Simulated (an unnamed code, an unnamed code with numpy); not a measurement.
Records of electronic-structure calculations.

```
! title: AlP: band edges, effective masses and transport
! method: DFT LDA, scalar-relativistic, plane waves, norm-conserving pseudopotentials
! program: the unnamed code and the unnamed code with numpy post-processing
! settings of one run: cutoff 653.073 eV, 8×8×8 k-mesh, Gaussian occupations, smearing width 0.01 eV, PAW set nc
! cost: 4 runs, 7.4 s in all on 4 threads of Arm Neoverse V2, shared host (the runs of this entry)
! notes: The database entry behind the starting cell differs from later determinations by our own check (0.1 to 0.3 % short, probably kX units). Semilocal functionals usually give gaps that are too small, and light masses that are too light along with them. The cell is held at the given size, where this functional leaves a pressure of -1.2 GPa; gaps, masses and elastic constants belong to that cell. Without spin–orbit coupling the valence top is threefold; the coupling would split off one band and change the heavy-hole masses.
! gap: 1.445 eV, indirect
! valence-band maximum: Γ
! conduction-band minimum: X
! electron masses (mₑ): 0.241, 0.241, 0.775
! electron valleys: 3
! hole masses along [100], from the top branch down (mₑ): 0.541, 0.541, 0.194
! hole masses along [111], from the top branch down (mₑ): 1.4, 1.4, 0.135
! Seebeck coefficient at 300 K, n-type 1e19 cm⁻³ (x, y, z): -262, -262, -262 µV/K
! Seebeck coefficient at 300 K, p-type 1e19 cm⁻³ (x, y, z): 416, 416, 416 µV/K
CELL_PARAMETERS angstrom
0.00000 2.72550 2.72550
2.72550 0.00000 2.72550
2.72550 2.72550 0.00000
ATOMIC_POSITIONS crystal
Al 0.00000 0.00000 0.00000
P 0.75000 0.75000 0.75000
```

[Launcher and loader lines and one remark on files are left out of these logs.]

[Logs are printed without paths, hosts, clocks, repeated set-up lines and the standing remarks that a program may print on its own settings, such as how far it seeks lower states.]

[Hosts, paths, dates, database ids (printed as entryN), source tags and the programs' standing remarks are cut or masked in the printed files.]
